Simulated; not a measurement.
# Strain and the band edges of SiO2

What does a small strain do to the gap and valleys of SiO2? The cell was relaxed beforehand at this level; its volume lies 1.6 % over that of the starting entry.

Calculated with an electronic-structure code; DFT PBEsol, scalar-relativistic, plane waves, PAW; PAW set soft_1.

### 1. Set-up

The structure is trigonal, space group P3_221 (No. 154). Conventional cell: a = 4.952 Å, b = 4.952 Å, c = 5.446 Å, α = 90.00°, β = 90.00°, γ = 120.00°. Si has 4 O at 1.62 Å nearest. Nearest to O lie 2 Si at 1.62 Å. Farther neighbours and most contacts between anions are not listed.

### 2. Tight relaxation

The runs that follow take small differences, which need a base closer to rest than an ordinary relaxation gives.

Input file input.yaml:

```yaml
crystal:
  lattice:
    - [4.9515711036, 0.0, 0.0]
    - [-2.4757855518, 4.2881863644, 0.0]
    - [0.0, 0.0, 5.4455816894]
  atoms:
    - { symbol: Si, position: [0.0, 0.4708000027, 0.3333333333] }
    - { symbol: Si, position: [0.5291999973, 0.5291999973, 0.0] }
    - { symbol: Si, position: [0.4708000027, 0.0, 0.6666666667] }
    - { symbol: O, position: [0.1464097972, 0.7337537104, 0.5472743358] }
    - { symbol: O, position: [0.5873439132, 0.8535902028, 0.8806076692] }
    - { symbol: O, position: [0.2662462896, 0.4126560868, 0.2139410025] }
    - { symbol: O, position: [0.4126560868, 0.2662462896, 0.7860589975] }
    - { symbol: O, position: [0.8535902028, 0.5873439132, 0.1193923308] }
    - { symbol: O, position: [0.7337537104, 0.1464097972, 0.4527256642] }
kpoints:
  mp_grid: { grid: [6, 6, 4] }
hamiltonian:
  xc: pbesol
  pseudopotentials: { kind: paw, paw: { folder: soft_1 }, xc_functional: pbe }
scf:
  occupations: { method: fixed }
output:
  forces: true
  stress: true
  eigenvalues: true
basis:
  ecutwfc: 600.0
relax:
  adjacent_minimum: "off"
  f_tol: 0.001
  max_steps: 60
  cell: { stress_tol: 0.01 }
```

On the command line:

```console
dft run input.yaml --threads 4 --pin off --max-ram 16384MiB --backend cpu --events-out ev --progress --plain --runs-dir out
```

Numbers of over 12 decimals in the logs are rounded to 6 here.

The program printed:

```text
Engine: dft, aarch64-unknown-linux-gnu
Pseudopotentials: kind: paw
Pseudopotential: Si, paw, valence charge 4, recommended cutoff 420 eV (normal), soft_1/Si.paw
Pseudopotential: O, paw, valence charge 6, recommended cutoff 420 eV (normal), soft_1/O.paw
Functional definition: PBEsol
  exchange = pbesol_x
  correlation = pbesol_c
Crystal: 9 atoms, lattice volume = 115.627 Å³
[...]
- { symbol: Si, position: [0.529543, 0.529543, 0] }
    - { symbol: Si, position: [0.470457, 0, 0.666667] }
    - { symbol: O, position: [0.145797, 0.733232, 0.547682] }
    - { symbol: O, position: [0.587435, 0.854203, 0.881016] }
    - { symbol: O, position: [0.266768, 0.412565, 0.214349] }
    - { symbol: O, position: [0.412565, 0.266768, 0.785651] }
    - { symbol: O, position: [0.854203, 0.587435, 0.118984] }
    - { symbol: O, position: [0.733232, 0.145797, 0.452318] }
[key lines of the parts left out:]
SCF converged after 6 iterations
Free energy (F): -5239.905662 eV
Fermi energy:    2.239452 eV
P = ⅓ Tr σ = -0.0001 GPa (-0.001 kbar)
```

Wall time 28 s (4 threads of Arm Neoverse V1, shared host); peak memory 0.51 GiB.

Little changed from the start: no atom moved by 0.005 Å and no cell edge by 0.1 %.

A gap read on the k-mesh alone can miss the band edges.

This step gave:

* free energy: -5239.9057 eV
* pressure: -8.61e-5 GPa
* energy per atom: -582.2117 eV
* volume per atom: 12.83 Å³/atom
* VBM k: 0.3333, 0.3333, 0
* CBM k: 0, 0, 0
* gap on the ground-state mesh: 5.721 eV
* direct gap on the ground-state mesh: 6.034 eV

### 3. Curvature at the band edges

The curvature is taken from levels at small steps around each extremum, in 13 directions and at two step lengths.

Input file input.yaml:

```yaml
crystal:
  lattice:
    - [4.9499586527, 0.0, 0.0]
    - [-2.4749793264, 4.286789941, 0.0]
    - [0.0, 0.0, 5.4422629974]
  atoms:
    - { symbol: Si, position: [0.0, 0.4704571703, 0.3333333333] }
    - { symbol: Si, position: [0.5295428297, 0.5295428297, 0.0] }
    - { symbol: Si, position: [0.4704571703, 0.0, 0.6666666667] }
    - { symbol: O, position: [0.1457972606, 0.7332317651, 0.5476823893] }
    - { symbol: O, position: [0.5874345046, 0.8542027394, 0.8810157226] }
    - { symbol: O, position: [0.2667682349, 0.4125654954, 0.214349056] }
    - { symbol: O, position: [0.4125654954, 0.2667682349, 0.785650944] }
    - { symbol: O, position: [0.8542027394, 0.5874345046, 0.1189842774] }
    - { symbol: O, position: [0.7332317651, 0.1457972606, 0.4523176107] }
kpoints:
  mp_grid: { grid: [6, 6, 4] }
hamiltonian:
  xc: pbesol
  pseudopotentials: { kind: paw, paw: { folder: soft_1 }, xc_functional: pbe }
scf:
  occupations: { method: gaussian, width: 0.01 }
  n_extra_bands: 15
output:
  eigenvalues: true
  eigenstates:
    kpoints:
      - [0.0, 0.0, 0.0]
      - [0.006302483, -0.003151242, 0.0]
      - [0.0, 0.00545811, 0.0]
      - [0.0, 0.0, 0.006929304]
      - [0.004456529, 0.001631203, 0.0]
      - [0.004456529, -0.006087731, 0.0]
      - [0.004456529, -0.002228264, 0.004899758]
      - [0.004456529, -0.002228264, -0.004899758]
      [... 151 more points cut here ...]
basis:
  ecutwfc: 600.0
checkpoint:
  read: start.run
  write: ck
  compress: false
  write_wavefunctions: false
  write_every: 100000
```

The program printed:

```text
Warning: checkpoint.read: basis.xc_grid differs: saved 2, current 1 (points along each axis for each point of the dense box; where the key is left out runs that use forces, runs that use the stress, dielectric runs by a finite field, finite-displacement phonons, runs of phonons.displacement_patterns under a GGA or a meta-GGA, phonons by method: dfpt, dielectric runs by the response, runs on support functions, runs on [...]
[...]
--- Band table (eV; the first three rows and the last of 24) ---
  k-point 0: bands = [... 20 lower, 1.2381, 1.5562, 1.9266, 1.9266, 7.9611, 11.2975, 11.2975, 11.7417, ... 11 higher]
  k-point 1: bands = [... 20 lower, 1.1653, 1.7069, 2.0167, 2.1420, 8.5598, 11.1546, 11.1936, 11.2537, ... 11 higher]
  k-point 2: bands = [... 20 lower, 1.0356, 2.0227, 2.0227, 2.1502, 9.9082, 9.9082, 11.0492, 11.7365, ... 11 higher]
  k-point 23: bands = [... 20 lower, 1.3157, 1.4837, 1.6662, 1.6662, 10.8620, 11.7553, 11.7553, 12.0600, ... 11 higher]
[key lines of the parts left out:]
SCF converged after 2 iterations
Free energy (F): -5239.905778 eV
Fermi energy:    5.100273 eV
```

It took 35 s on 4 threads; peak memory 0.83 GiB.

This step gave:

- free energy: -5239.9058 eV
- energy per atom: -582.2118 eV
- gap: 5.722 eV
- gap on the ground-state mesh: 5.722 eV
- least direct gap at the extrema: 6.034 eV

Principal masses from central differences at 0.008 and 0.03 1/Å; none where several bands meet, where no mass tensor could be fitted or where the gap at the point is too small for a parabola. Band extrema:

```
      band          point      k1      k2    k3  valleys in the zone  degeneracy  E - E_VBM (eV)  direct gap there (eV)  m1 (m_e)  m2 (m_e)  m3 (m_e)  DOS mass of one valley (m_e)  conductivity mass (m_e)  non-parabolicity (1/eV)
conduction              Γ       0       0     0                    1           1           5.722                  6.034     0.488     0.501     0.501                         0.496                    0.496                        -
   valence              K  0.3333  0.3333     0                    2           1               0                  8.616      1.49      8.33      8.33                          4.69                     3.29                        -
   valence  (0,0.26,0.23)       0  0.2576  0.23                    6           1         -0.0304                  7.038      1.66      3.39      9.81                          3.81                        3                        -
```

The refined gap is 5.722 eV, within a few meV of the value on the ground-state mesh.

### 4. Strained cell: uniform, +0.5 %

Uniform scaling of the cell gives the volume potentials and the stiffness against it.

The cell differs from the one that the last finished run ended in (a 4.950 → 4.975 Å, b 4.950 → 4.975 Å, c 5.442 → 5.469 Å).

Input file input.yaml:

```yaml
crystal:
  lattice:
    - [4.974708446, 0.0, 0.0]
    - [-2.487354223, 4.3082238907, 0.0]
    - [0.0, 0.0, 5.4694743124]
  atoms:
    - { symbol: Si, position: [0.0, 0.4704571703, 0.3333333333] }
    - { symbol: Si, position: [0.5295428297, 0.5295428297, 0.0] }
    - { symbol: Si, position: [0.4704571703, 0.0, 0.6666666667] }
    - { symbol: O, position: [0.1457972606, 0.7332317651, 0.5476823893] }
    - { symbol: O, position: [0.5874345046, 0.8542027394, 0.8810157226] }
    - { symbol: O, position: [0.2667682349, 0.4125654954, 0.214349056] }
    - { symbol: O, position: [0.4125654954, 0.2667682349, 0.785650944] }
    - { symbol: O, position: [0.8542027394, 0.5874345046, 0.1189842774] }
    - { symbol: O, position: [0.7332317651, 0.1457972606, 0.4523176107] }
kpoints:
  mp_grid: { grid: [6, 6, 4] }
hamiltonian:
  xc: pbesol
  pseudopotentials: { kind: paw, paw: { folder: soft_1 }, xc_functional: pbe }
scf:
  occupations: { method: gaussian, width: 0.01 }
  n_extra_bands: 9
output:
  forces: true
  stress: true
  eigenvalues: true
  eigenstates: { kpoints: [[0.0, 0.0, 0.0], [0.333333333, 0.333333333, 0.0]] }
  write_potential: true
  volumetric_format: npy
basis:
  ecutwfc: 600.0
relax:
  adjacent_minimum: "off"
  f_tol: 0.002
  max_steps: 30
```

The program printed:

```text
[...]
- { symbol: Si, position: [0.473187, 1.370141999215749e-19, 0.666667] }
    - { symbol: O, position: [0.151623, 0.738004, 0.543719] }
    - { symbol: O, position: [0.586381, 0.848377, 0.877052] }
    - { symbol: O, position: [0.261996, 0.413619, 0.210386] }
    - { symbol: O, position: [0.413619, 0.261996, 0.789614] }
    - { symbol: O, position: [0.848377, 0.586381, 0.122948] }
    - { symbol: O, position: [0.738004, 0.151623, 0.456281] }
[key lines of the parts left out:]
SCF converged after 5 iterations
Free energy (F): -5239.903159 eV
Fermi energy:    4.946445 eV
P = ⅓ Tr σ = -0.4554 GPa (-4.554 kbar)
```

It took 29 s on 4 threads; peak memory 0.51 GiB.

The steps of the relaxation:

```
step  energy less that of the first step (eV)  largest force component (eV/Å)
   1                                   0.0000                          0.1376
   2                                  -0.0040                          0.1032
   3                                  -0.0068                          0.2994
   4                                  -0.0077                          0.1887
   5                                  -0.0125                          0.0087
   6                                  -0.0125                          0.0087
   7                                  -0.0126                          0.0006
```

Forces are held to the 6 operations that the run works with; a distortion that breaks them can't arise in this run.

The atoms that moved most (Å):

```
atom      dx      dy      dz  length
  O8  -0.026  -0.005   0.022   0.034
  O5   0.009  -0.025  -0.022   0.034
  O9   0.009   0.025   0.022   0.034
  O4   0.017   0.021  -0.022   0.034
  O7   0.017  -0.021   0.022   0.034
  O6  -0.026   0.005  -0.022   0.034
 Si1  -0.007   0.012   0.000   0.014
 Si3   0.014   0.000   0.000   0.014
```

Final coordinates:

```xyz
9
Lattice="4.9747 0.0000 0.0000 -2.4874 4.3082 0.0000 0.0000 0.0000 5.4695" Properties=species:S:1:pos:R:3 pbc="T T T"
Si   -1.1770    2.0386    1.8232
Si    1.3104    2.2696    0.0000
Si    2.3540    0.0000    3.6463
O    -1.0814    3.1795    2.9739
O     0.8069    3.6550    4.7970
O     0.2745    1.7820    1.1507
O     1.4060    1.1287    4.3188
O     2.7619    2.5263    0.6725
O     3.2942    0.6532    2.4956
```

From the run's Fermi level; bands 1 to 24 are filled. Levels at the listed points:

```
    k1      k2  k3  band 22 (eV)  band 23 (eV)  band 24 (eV)  band 25 (eV)  band 26 (eV)  band 27 (eV)
     0       0   0        -3.442        -3.169        -3.169         2.843         6.191         6.191
0.3333  0.3333   0        -3.272        -3.272        -2.843         5.727         5.727         6.255
```

The pressure is -0.46 GPa.

### 5. Strained cell: uniform, -0.5 %

The opposite sign, so that central differences cancel the even orders.

The cell differs from the one that the last finished run ended in (a 4.975 → 4.925 Å, b 4.975 → 4.925 Å, c 5.469 → 5.415 Å).

Edit input.yaml of step 4 so:

```diff
@@ -2,5 +2,5 @@
   lattice:
-    - [4.974708446, 0.0, 0.0]
-    - [-2.487354223, 4.3082238907, 0.0]
-    - [0.0, 0.0, 5.4694743124]
+    - [4.9252088595, 0.0, 0.0]
+    - [-2.4626044297, 4.2653559912, 0.0]
+    - [0.0, 0.0, 5.4150516824]
   atoms:
```

The program printed:

```text
[...]
Crystal: 9 atoms, lattice volume = 113.758 Å³
Basis set: ecut = 600 eV, 3777 PW (Γ), exchange–correlation on 80×80×90 points (8 copies of the dense FFT grid, shifted against one another)
Bands: 33, of which v1, the nominal top of the filled ones, is band 24 counted from 1 (23 counted from 0)
Symmetry: 6 space group operations
[...]
- { symbol: Si, position: [0.532109, 0.532109, 0] }
    - { symbol: Si, position: [0.467891, 0, 0.666667] }
    - { symbol: O, position: [0.140330, 0.728867, 0.551298] }
    - { symbol: O, position: [0.588537, 0.859670, 0.884631] }
    - { symbol: O, position: [0.271133, 0.411463, 0.217964] }
    - { symbol: O, position: [0.411463, 0.271133, 0.782036] }
    - { symbol: O, position: [0.859670, 0.588537, 0.115369] }
    - { symbol: O, position: [0.728867, 0.140330, 0.448702] }
[key lines of the parts left out:]
SCF converged after 5 iterations
Free energy (F): -5239.903017 eV
Fermi energy:    5.258318 eV
P = ⅓ Tr σ = 0.4981 GPa (4.981 kbar)
```

The job ended after 27 s (4 threads; peak memory 0.51 GiB; 1.7 min of CPU time).

Relaxation path:

```
step  energy less that of the first step (eV)  largest force component (eV/Å)
   1                                   0.0000                          0.1450
   2                                  -0.0040                          0.1108
   3                                  -0.0061                          0.3407
   4                                  -0.0128                          0.0145
   5                                  -0.0128                          0.0145
   6                                  -0.0129                          0.0049
   7                                  -0.0129                          0.0003
```

The run keeps the 6 symmetry operations that it works with, so distortions that break them were not tested.

The atoms that moved most (Å):

```
atom      dx      dy      dz  length
  O7  -0.016   0.019  -0.020   0.031
  O4  -0.016  -0.019   0.020   0.031
  O6   0.024  -0.005   0.020   0.031
  O9  -0.008  -0.023  -0.020   0.031
  O5  -0.008   0.023   0.020   0.031
  O8   0.024   0.005  -0.020   0.031
 Si2   0.006   0.011   0.000   0.013
 Si3  -0.013   0.000   0.000   0.013
```

Final coordinates:

```xyz
9
Lattice="4.9252 0.0000 0.0000 -2.4626 4.2654 0.0000 0.0000 0.0000 5.4151" Properties=species:S:1:pos:R:3 pbc="T T T"
Si   -1.1522    1.9957    1.8050
Si    1.3104    2.2696    0.0000
Si    2.3045    0.0000    3.6100
O    -1.1038    3.1089    2.9853
O     0.7816    3.6668    4.7903
O     0.3221    1.7550    1.1803
O     1.3588    1.1565    4.2348
O     2.7847    2.5103    0.6247
O     3.2442    0.5986    2.4297
```

From the run's Fermi level; bands 1 to 24 are filled. Levels at the listed points:

```
    k1      k2  k3  band 22 (eV)  band 23 (eV)  band 24 (eV)  band 25 (eV)  band 26 (eV)  band 27 (eV)
     0       0   0        -3.645        -3.178        -3.178         2.879         6.202         6.202
0.3333  0.3333   0        -3.303        -3.303        -2.879         5.781         5.781         6.318
```

The pressure is 0.50 GPa.

First to last step the energy falls by 0.013 eV; the largest move, 0.031 Å, is that of O7 and 5 other atoms alike.

### 6. Strained cell: along x, +0.5 %

A stretch along x gives the potentials and stresses for that axis.

The cell differs from the one that the last finished run ended in (a 4.925 → 4.975 Å, b 4.925 → 4.956 Å, c 5.415 → 5.442 Å).

Edit input.yaml of step 5 so:

```diff
@@ -2,5 +2,5 @@
   lattice:
-    - [4.9252088595, 0.0, 0.0]
-    - [-2.4626044297, 4.2653559912, 0.0]
-    - [0.0, 0.0, 5.4150516824]
+    - [4.974708446, 0.0, 0.0]
+    - [-2.487354223, 4.286789941, 0.0]
+    - [0.0, 0.0, 5.4422629974]
   atoms:
```

The program printed:

```text
[...]
Crystal: 9 atoms, lattice volume = 116.059 Å³
Basis set: ecut = 600 eV, 3869 PW (Γ), exchange–correlation on 80×80×90 points (8 copies of the dense FFT grid, shifted against one another)
Bands: 33, of which v1, the nominal top of the filled ones, is band 24 counted from 1 (23 counted from 0)
Symmetry: 2 space group operations
[...]
- { symbol: Si, position: [0.528750, 0.529105, 0.000306966] }
    - { symbol: Si, position: [0.471873, 0.0, 0.666667] }
    - { symbol: O, position: [0.148269, 0.733760, 0.547134] }
    - { symbol: O, position: [0.587943, 0.853652, 0.880497] }
    - { symbol: O, position: [0.263536, 0.412350, 0.211879] }
    - { symbol: O, position: [0.414508, 0.266240, 0.786199] }
    - { symbol: O, position: [0.851186, 0.587650, 0.121454] }
    - { symbol: O, position: [0.734291, 0.146348, 0.452836] }
[key lines of the parts left out:]
SCF converged after 6 iterations
Free energy (F): -5239.904980 eV
Fermi energy:    5.049358 eV
P = ⅓ Tr σ = -0.1451 GPa (-1.451 kbar)
```

Run time: 35 s. Hardware: 4 threads; peak memory 0.6 GiB; 2.3 min of CPU time.

Relaxation path:

```
step  energy less that of the first step (eV)  largest force component (eV/Å)
   1                                   0.0000                          0.1335
   2                                  -0.0009                          0.0805
   3                                  -0.0023                          0.0062
   4                                  -0.0023                          0.0008
```

Forces are held to the 2 operations that the run works with; a distortion that breaks them can't arise in this run.

The atoms that moved most (Å):

```
atom      dx      dy      dz  length
  O8  -0.016   0.001   0.013   0.021
  O6  -0.016  -0.001  -0.013   0.021
  O4   0.011   0.002  -0.003   0.012
  O7   0.011  -0.002   0.003   0.012
 Si3   0.007   0.000   0.000   0.007
  O9   0.004   0.002   0.003   0.005
  O5   0.004  -0.002  -0.003   0.005
```

Final coordinates:

```xyz
9
Lattice="4.9747 0.0000 0.0000 -2.4874 4.2868 0.0000 0.0000 0.0000 5.4423" Properties=species:S:1:pos:R:3 pbc="T T T"
Si   -1.1730    2.0186    1.8124
Si    1.3143    2.2682    0.0017
Si    2.3474    0.0000    3.6282
O    -1.0875    3.1455    2.9776
O     0.8015    3.6594    4.7919
O     0.2854    1.7677    1.1531
O     1.3998    1.1413    4.2787
O     2.7727    2.5191    0.6610
O     3.2889    0.6274    2.4645
```

From the run's Fermi level; bands 1 to 24 are filled. Levels at the listed points:

```
    k1      k2  k3  band 22 (eV)  band 23 (eV)  band 24 (eV)  band 25 (eV)  band 26 (eV)  band 27 (eV)
     0       0   0        -3.518        -3.184        -3.163         2.854         6.184         6.206
0.3333  0.3333   0        -3.286        -3.276        -2.854         5.743         5.747         6.275
```

The relaxation ends 0.3 meV an atom lower, with a largest force component of 7.6e-4 eV/Å.

(Part 1 of 2 ends here.)

[Launcher and loader lines and one remark on files are left out of these logs.]

[Logs are printed without paths, hosts, clocks, repeated set-up lines and the standing remarks that a program may print on its own settings, such as how far it seeks lower states.]

[Hosts, paths, dates, database ids (printed as entryN), source tags and the programs' standing remarks are cut or masked in the printed files.]
